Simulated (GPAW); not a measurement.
Computed results, one entry a study.

**Se on a S site in NaTiS2: the Se K absorption edge**

The cell holds 16 atoms: 4 Ti, 1 Se, 7 S and 4 Na. Its edges and angles: a = 6.938 Å, b = 6.938 Å, c = 7.944 Å, α = 115.9°, β = 64.1°, γ = 120.0°. It derives from NaTiS2. Se on a S site, neutral, in a 16-site supercell of NaTiS2, atoms relaxed.

```yaml
method: X-ray absorption from dipole matrix elements to empty bands, plane-wave PAW PBE (and 2 further levels or steps)
program: GPAW 26.7.0
settings_of_one_run: absorber element Se, edge K, core hole XCH, cutoff 400 eV, 3×3×3 k-mesh, smearing width 0.1 eV, charge keyword -1 e, hole distance 6.938 Å, k mesh spectrum 4×4×4, empty bands 155, core width tabulated 2.33 eV
cost: 7 runs, 14 min in all on 4 MPI ranks of Intel Xeon Platinum 8375C at 2.90GHz (Ice Lake), shared host (the runs of this entry)
notes: The script folds with a Gaussian, whereas the core hole’s own line is a Lorentzian, so the onset is too steep and the first peak too high.
absorber_and_edge: Se K, atom 5 of the ground-state input (counted from 1)
surroundings: 3 Ti at 2.57 Å and 3 Na at 2.81 Å (distorted octahedral; the defect atom itself)
highest_intensity_below_24_ev: 8.2 eV above the zero, height 1.40
```

The Se K edge of atom 5, with 3 Ti at 2.57 Å and 3 Na at 2.81 Å (distorted octahedral; the defect atom itself), has its highest intensity of the first 24 eV at 8.2 eV above the zero, 1.4 times the mean level of the first 20 eV (Gaussian full width 2.33 eV up to 4 eV, rising linearly to 3.5 eV at 25 eV). The Ti K spectra of the 2 sites differ in shape by up to 2 % r.m.s. after the best shift, and their zeros spread over 0.06 eV.

[Logs are printed without paths, hosts, clocks, repeated set-up lines and the standing remarks that a program may print on its own settings, such as how far it seeks lower states.]

[Hosts, paths, dates, database ids (printed as entryN), source tags and the programs' standing remarks are cut or masked in the printed files.]

[Lists of maxima count a maximum above −3 eV only where it reaches 4 % of the highest in the window and stands out from its surroundings by 2 % of it (1.5 % where it reaches 55 %); shoulders and weaker maxima are passed over, and of the rest the first, up to two pre-edge ones and the few strongest are named.]
